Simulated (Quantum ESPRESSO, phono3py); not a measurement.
# SrCl2 (Fm-3m): thermal conductivity from displaced supercells, part 4 of 11

How well does the lattice of SrCl2 conduct heat, and how do the transport settings change the answer?

What experiment has found for this phase:
- thermal conductivity 2.3 W/m/K near room temperature (given in “Predicting the lattice thermal conductivity of solids by solving the Boltzmann transport equation: AFLOW - AAPL an automated, accurate and efficient framework”, 2017, arXiv:1611.05481)

Quantum ESPRESSO 7.5 and phono3py 4.10.0; DFT PBE, scalar-relativistic, plane waves, GBRV ultrasoft pseudopotentials (the session's first sound run).

So far. Step 3 (Finding the static equilibrium): After the last step pw.x solved the final cell once more on a basis chosen for it, which moves the energy without moving the atoms. Step 4 (Self-consistent run): On a basis chosen for the relaxed cell the pressure is 0.004 GPa, small enough for phonons. The relaxed cell has a = 7.039 Å (conventional setting).

## (5) Born charges and dielectric tensor

In a polar crystal the Born charges and ε∞ give the long-range dipole term that a finite supercell misses. They are those of this k-mesh and were not tested on a denser one; where the gap is small they converge slowly, and the LO modes with them.

File ph.in:

```
phonons
&INPUTPH
  prefix = 'x'
  outdir = './tmp'
  fildyn = 'x.dyn'
  tr2_ph = 1.0d-18
  epsil  = .true.
/
0.000000000 0.000000000 0.000000000
```

File scf.in:

```
&CONTROL
  calculation = 'scf'
  prefix      = 'x'
  outdir      = './tmp'
  pseudo_dir  = './pseudo'
  tprnfor     = .true.
  tstress     = .true.
/
&SYSTEM
  ibrav       = 0
  nat         = 3
  ntyp        = 2
  ecutwfc     = 40.0
  ecutrho     = 240.0
  occupations = 'fixed'
  nbnd        = 14
/
&ELECTRONS
  conv_thr         = 1.0d-12
  mixing_beta      = 0.7
  electron_maxstep = 100
/
ATOMIC_SPECIES
 Sr     87.6200  Sr.upf
 Cl     35.4500  Cl.upf
CELL_PARAMETERS angstrom
     0.000000000    3.519622875    3.519622875
     3.519622875    0.000000000    3.519622875
     3.519622875    3.519622875    0.000000000
ATOMIC_POSITIONS crystal
 Sr     0.000000000   0.000000000   0.000000000
 Cl     0.250000000   0.250000000   0.250000000
 Cl     0.750000000   0.750000000   0.750000000
K_POINTS automatic
 8 8 8 0 0 0
```

Started as:

```
$ OMP_NUM_THREADS=1 mpirun -n 8 ph.x -nk 8 -in ph.in > ph.out
```

What it wrote:

```text
[banner, memory and clock lines left out]
Program PHONON v.7.5

     ./tmp/x.save/

     IMPORTANT: XC functional enforced from input :
     Exchange-correlation= PBE
                           (   1   4   3   4   0   0   0)
     Any further DFT definition will be discarded
     Please, verify this is what you really want

     G-vector sticks info

     Check: negative core charge=   -0.000003

     negative rho (up, down):  9.641E-02 0.000E+00
     Reading collected, re-writing distributed wavefunctions in ./tmp/

     Number and degeneracy of irreps per q-point
       N         xq(1)         xq(2)         xq(3)   N irreps
       1   0.000000000   0.000000000   0.000000000       3
        3   3   3

     Calculation of q =    0.0000000   0.0000000   0.0000000

     phonons

     bravais-lattice index     =            0
     lattice parameter (alat)  =       9.4061  a.u.
     unit-cell volume          =     588.4574 (a.u.)^3
     number of atoms/cell      =            3
     number of atomic types    =            2
     kinetic-energy cut-off    =      40.0000  Ry
     charge density cut-off    =     240.0000  Ry
     convergence threshold     =      1.0E-18
     beta                      =       0.7000
     number of iterations used =            4
     Exchange-correlation= PBE
                           (   1   4   3   4   0   0   0)

     celldm(1)=    9.40611  celldm(2)=    0.00000  celldm(3)=    0.00000
     celldm(4)=    0.00000  celldm(5)=    0.00000  celldm(6)=    0.00000

     crystal axes: (cart. coord. in units of alat)
               a(1) = (  0.0000  0.7071  0.7071 )
               a(2) = (  0.7071  0.0000  0.7071 )
               a(3) = (  0.7071  0.7071  0.0000 )

     reciprocal axes: (cart. coord. in units 2 pi/alat)
               b(1) = ( -0.7071  0.7071  0.7071 )
               b(2) = (  0.7071 -0.7071  0.7071 )
               b(3) = (  0.7071  0.7071 -0.7071 )

     Atoms inside the unit cell:

     Cartesian axes

     site n.  atom      mass           positions (alat units)
        1  Sr     87.6200   tau(    1) = (    0.00000    0.00000    0.00000  )
        2  Cl     35.4500   tau(    2) = (    0.35355    0.35355    0.35355  )
        3  Cl     35.4500   tau(    3) = (    1.06066    1.06066    1.06066  )

     Computing dynamical matrix for
                    q = (   0.0000000   0.0000000   0.0000000 )

     49 Sym.Ops. (with q -> -q+G )

     G cutoff =  537.8628  (  36853 G-vectors)     FFT grid: ( 48, 48, 48)
     G cutoff =  358.5752  (  20107 G-vectors)  smooth grid: ( 40, 40, 40)
     number of k points=    29
                       cart. coord. in units 2pi/alat
        k(    1) = (   0.0000000   0.0000000   0.0000000), wk =   0.0039062
        k(    2) = (   0.0883883   0.0883883  -0.0883883), wk =   0.0312500
        k(    3) = (   0.1767767   0.1767767  -0.1767767), wk =   0.0312500
        k(    4) = (   0.2651650   0.2651650  -0.2651650), wk =   0.0312500
        k(    5) = (  -0.3535534  -0.3535534   0.3535534), wk =   0.0156250
        k(    6) = (   0.1767767   0.0000000   0.0000000), wk =   0.0234375
        k(    7) = (   0.2651650   0.0883883  -0.0883883), wk =   0.0937500
        k(    8) = (   0.3535534   0.1767767  -0.1767767), wk =   0.0937500
        k(    9) = (  -0.2651650  -0.4419417   0.4419417), wk =   0.0937500
        k(   10) = (  -0.1767767  -0.3535534   0.3535534), wk =   0.0937500
        k(   11) = (  -0.0883883  -0.2651650   0.2651650), wk =   0.0937500
        k(   12) = (   0.0000000  -0.1767767   0.1767767), wk =   0.0468750
        k(   13) = (   0.3535534   0.0000000   0.0000000), wk =   0.0234375
        k(   14) = (   0.4419417   0.0883883  -0.0883883), wk =   0.0937500
        k(   15) = (  -0.1767767  -0.5303301   0.5303301), wk =   0.0937500
        k(   16) = (  -0.0883883  -0.4419417   0.4419417), wk =   0.0937500
[...]
k(   22) = (   0.3535534   0.1767767   0.0000000), wk =   0.0937500
        k(   23) = (  -0.2651650  -0.4419417   0.6187184), wk =   0.1875000
        k(   24) = (  -0.1767767  -0.3535534   0.5303301), wk =   0.0937500
        k(   25) = (  -0.1767767  -0.5303301   0.7071068), wk =   0.0937500
        k(   26) = (  -0.0883883  -0.4419417   0.6187184), wk =   0.1875000
        k(   27) = (   0.0000000  -0.3535534   0.5303301), wk =   0.0937500
        k(   28) = (  -0.7071068   0.1767767  -0.0000000), wk =   0.0468750
        k(   29) = (  -0.7071068   0.3535534   0.0000000), wk =   0.0234375

     PseudoPot. # 1 for Sr read from file:
     ./pseudo/Sr.upf
     Pseudo is Ultrasoft + core correction, Zval = 10.0
     Using radial grid of  883 points,  6 beta functions with:
                l(1) =   0
                l(2) =   0
                l(3) =   1
                l(4) =   1
                l(5) =   2
                l(6) =   2
     Q(r) pseudized with  6 coefficients,  rinner =    1.400   1.400   1.400
                                                       1.400   1.400

     PseudoPot. # 2 for Cl read from file:
     ./pseudo/Cl.upf
     Pseudo is Ultrasoft + core correction, Zval =  7.0
     Using radial grid of  909 points,  6 beta functions with:
                l(1) =   0
                l(2) =   0
                l(3) =   1
                l(4) =   1
                l(5) =   2
                l(6) =   2
     Q(r) pseudized with  8 coefficients,  rinner =    1.300   1.300   1.300
                                                       1.300   1.300

     Mode symmetry, O_h (m-3m)  point group:

     Electric field:
     Dielectric constant
     Born effective charges as d Force / d E

     Atomic displacements:
     There are    3 irreducible representations

     Representation     1      3 modes -  To be done

     Representation     2      3 modes -  To be done

     Representation     3      3 modes -  To be done

     Alpha used in Ewald sum =   2.3000

     negative rho (up, down):  9.641E-02 0.000E+00

     Electric Fields Calculation

      thresh= 1.000E-02 alpha_mix =  0.700 |ddv_scf|^2 =  8.728E-08

      thresh= 2.954E-05 alpha_mix =  0.700 |ddv_scf|^2 =  1.072E-08

      thresh= 1.035E-05 alpha_mix =  0.700 |ddv_scf|^2 =  4.811E-10

      thresh= 2.193E-06 alpha_mix =  0.700 |ddv_scf|^2 =  3.394E-11

      thresh= 5.826E-07 alpha_mix =  0.700 |ddv_scf|^2 =  2.538E-13

      thresh= 5.038E-08 alpha_mix =  0.700 |ddv_scf|^2 =  1.167E-15

      thresh= 3.417E-09 alpha_mix =  0.700 |ddv_scf|^2 =  1.020E-16

      thresh= 1.010E-09 alpha_mix =  0.700 |ddv_scf|^2 =  6.673E-19

     End of electric fields calculation

          Dielectric constant in cartesian axis

          (       2.879718266       0.000000000      -0.000000000 )
          (       0.000000000       2.879718266      -0.000000000 )
          (       0.000000000      -0.000000000       2.879718266 )

          Effective charges (d Force / dE) in cartesian axis without acoustic sum rule applied (asr)

           atom    1  Sr    Mean Z*:        2.49677
      Ex  (        2.49677        0.00000       -0.00000 )
      Ey  (        0.00000        2.49677       -0.00000 )
      Ez  (       -0.00000       -0.00000        2.49677 )
           atom    2  Cl    Mean Z*:       -1.24898
      Ex  (       -1.24898        0.00000        0.00000 )
      Ey  (        0.00000       -1.24898        0.00000 )
      Ez  (        0.00000        0.00000       -1.24898 )
           atom    3  Cl    Mean Z*:       -1.24898
      Ex  (       -1.24898        0.00000        0.00000 )
      Ey  (        0.00000       -1.24898       -0.00000 )
      Ez  (        0.00000       -0.00000       -1.24898 )

          Effective charges Sum: Mean:       -0.00119
             -0.00119        0.00000        0.00000
              0.00000       -0.00119        0.00000
              0.00000        0.00000       -0.00119

          Effective charges (d Force / dE) in cartesian axis with asr applied:
           atom    1  Sr    Mean Z*:        2.49717
      E*x (        2.49717       -0.00000       -0.00000 )
      E*y (       -0.00000        2.49717       -0.00000 )
      E*z (       -0.00000       -0.00000        2.49717 )
           atom    2  Cl    Mean Z*:       -1.24858
      E*x (       -1.24858       -0.00000        0.00000 )
      E*y (       -0.00000       -1.24858        0.00000 )
      E*z (        0.00000        0.00000       -1.24858 )
           atom    3  Cl    Mean Z*:       -1.24858
      E*x (       -1.24858        0.00000        0.00000 )
      E*y (        0.00000       -1.24858       -0.00000 )
      E*z (        0.00000       -0.00000       -1.24858 )

     Representation #   1 modes #   1   2   3

     Self-consistent Calculation

      thresh= 1.000E-02 alpha_mix =  0.700 |ddv_scf|^2 =  2.642E-07

      thresh= 5.140E-05 alpha_mix =  0.700 |ddv_scf|^2 =  6.180E-08

      thresh= 2.486E-05 alpha_mix =  0.700 |ddv_scf|^2 =  1.756E-10

      thresh= 1.325E-06 alpha_mix =  0.700 |ddv_scf|^2 =  1.918E-12

      thresh= 1.385E-07 alpha_mix =  0.700 |ddv_scf|^2 =  1.004E-14

      thresh= 1.002E-08 alpha_mix =  0.700 |ddv_scf|^2 =  2.339E-16

      thresh= 1.530E-09 alpha_mix =  0.700 |ddv_scf|^2 =  3.952E-18

      thresh= 1.988E-10 alpha_mix =  0.700 |ddv_scf|^2 =  3.126E-20

     End of self-consistent calculation

     Convergence has been achieved

     Representation #   2 modes #   4   5   6

     Self-consistent Calculation

[...]
End of self-consistent calculation

     Convergence has been achieved

     Representation #   3 modes #   7   8   9

     Self-consistent Calculation

[...]
thresh= 5.065E-05 alpha_mix =  0.700 |ddv_scf|^2 =  2.459E-08

      thresh= 1.568E-05 alpha_mix =  0.700 |ddv_scf|^2 =  3.808E-10

      thresh= 1.951E-06 alpha_mix =  0.700 |ddv_scf|^2 =  1.699E-11

      thresh= 4.122E-07 alpha_mix =  0.700 |ddv_scf|^2 =  3.607E-13

      thresh= 6.006E-08 alpha_mix =  0.700 |ddv_scf|^2 =  1.073E-15

      thresh= 3.275E-09 alpha_mix =  0.700 |ddv_scf|^2 =  6.174E-17

      thresh= 7.858E-10 alpha_mix =  0.700 |ddv_scf|^2 =  1.004E-18

      thresh= 1.002E-10 alpha_mix =  0.700 |ddv_scf|^2 =  1.950E-20

     End of self-consistent calculation

     Convergence has been achieved

     Number of q in the star =    1
     List of q in the star:
          1   0.000000000   0.000000000   0.000000000

          Dielectric constant in cartesian axis

          (       2.879718266       0.000000000      -0.000000000 )
          (       0.000000000       2.879718266      -0.000000000 )
          (       0.000000000      -0.000000000       2.879718266 )

          Effective charges (d Force / dE) in cartesian axis without acoustic sum rule applied (asr)

           atom    1  Sr    Mean Z*:        2.49677
      Ex  (        2.49677        0.00000       -0.00000 )
      Ey  (        0.00000        2.49677       -0.00000 )
      Ez  (       -0.00000       -0.00000        2.49677 )
           atom    2  Cl    Mean Z*:       -1.24898
      Ex  (       -1.24898        0.00000        0.00000 )
      Ey  (        0.00000       -1.24898        0.00000 )
      Ez  (        0.00000        0.00000       -1.24898 )
           atom    3  Cl    Mean Z*:       -1.24898
      Ex  (       -1.24898        0.00000        0.00000 )
      Ey  (        0.00000       -1.24898       -0.00000 )
      Ez  (        0.00000       -0.00000       -1.24898 )

          Effective charges Sum: Mean:       -0.00119
             -0.00119        0.00000        0.00000
              0.00000       -0.00119        0.00000
              0.00000        0.00000       -0.00119

          Effective charges (d Force / dE) in cartesian axis with asr applied:
           atom    1  Sr    Mean Z*:        2.49717
      E*x (        2.49717       -0.00000       -0.00000 )
      E*y (       -0.00000        2.49717       -0.00000 )
      E*z (       -0.00000       -0.00000        2.49717 )
           atom    2  Cl    Mean Z*:       -1.24858
      E*x (       -1.24858       -0.00000        0.00000 )
      E*y (       -0.00000       -1.24858        0.00000 )
      E*z (        0.00000        0.00000       -1.24858 )
           atom    3  Cl    Mean Z*:       -1.24858
      E*x (       -1.24858        0.00000        0.00000 )
      E*y (        0.00000       -1.24858       -0.00000 )
      E*z (        0.00000       -0.00000       -1.24858 )

     Diagonalizing the dynamical matrix

     q = (    0.000000000   0.000000000   0.000000000 )

 **************************************************************************
     freq (    1) =       0.068160 [THz] =       2.273566 [cm-1]
     freq (    2) =       0.068160 [THz] =       2.273566 [cm-1]
     freq (    3) =       0.068160 [THz] =       2.273566 [cm-1]
     freq (    4) =       3.771803 [THz] =     125.813813 [cm-1]
     freq (    5) =       3.771803 [THz] =     125.813813 [cm-1]
     freq (    6) =       3.771803 [THz] =     125.813813 [cm-1]
     freq (    7) =       5.126413 [THz] =     170.998747 [cm-1]
     freq (    8) =       5.126413 [THz] =     170.998747 [cm-1]
     freq (    9) =       5.126413 [THz] =     170.998747 [cm-1]
 **************************************************************************

     Mode symmetry, O_h (m-3m)  point group:

     freq (   1-   3) =          2.3  [cm-1]   --> T_1u G_15  G_4- I
     freq (   4-   6) =        125.8  [cm-1]   --> T_1u G_15  G_4- I
     freq (   7-   9) =        171.0  [cm-1]   --> T_2g G_25' G_5+ R
```

It took 2.7 min on 8 MPI ranks of Arm Neoverse V2, shared host.

ε∞:

```
2.88 0.00 0.00
0.00 2.88 0.00
0.00 0.00 2.88
```

Born charge (rows field, columns displacement), before the sum rule (e), principal values of the symmetric part by kind of site:

| atom | atoms with these values | low | middle | high | mean |
| --- | --- | --- | --- | --- | --- |
| Sr1 | 1 | 2.50 | 2.50 | 2.50 | 2.50 |
| Cl2 | 2 | -1.25 | -1.25 | -1.25 | -1.25 |

In full for Sr1:

```
2.50 0.00 0.00
0.00 2.50 0.00
0.00 0.00 2.50
```

The Born charges sum to zero within 0.0012 e; the rest is removed before use. Acoustic frequencies in this log differ from zero by the error of the sum rule, which ph.x does not impose.

(Part 4 of 11 ends here.)

[Logs are printed without paths, hosts, clocks, repeated set-up lines and the standing remarks that a program may print on its own settings, such as how far it seeks lower states.]

[Hosts, paths, dates, database ids (printed as entryN), source tags and the programs' standing remarks are cut or masked in the printed files.]

[A step with changed settings may run another functional than the one named; its input shows which.]

[Of the runs on displaced cells, only some may be shown.]
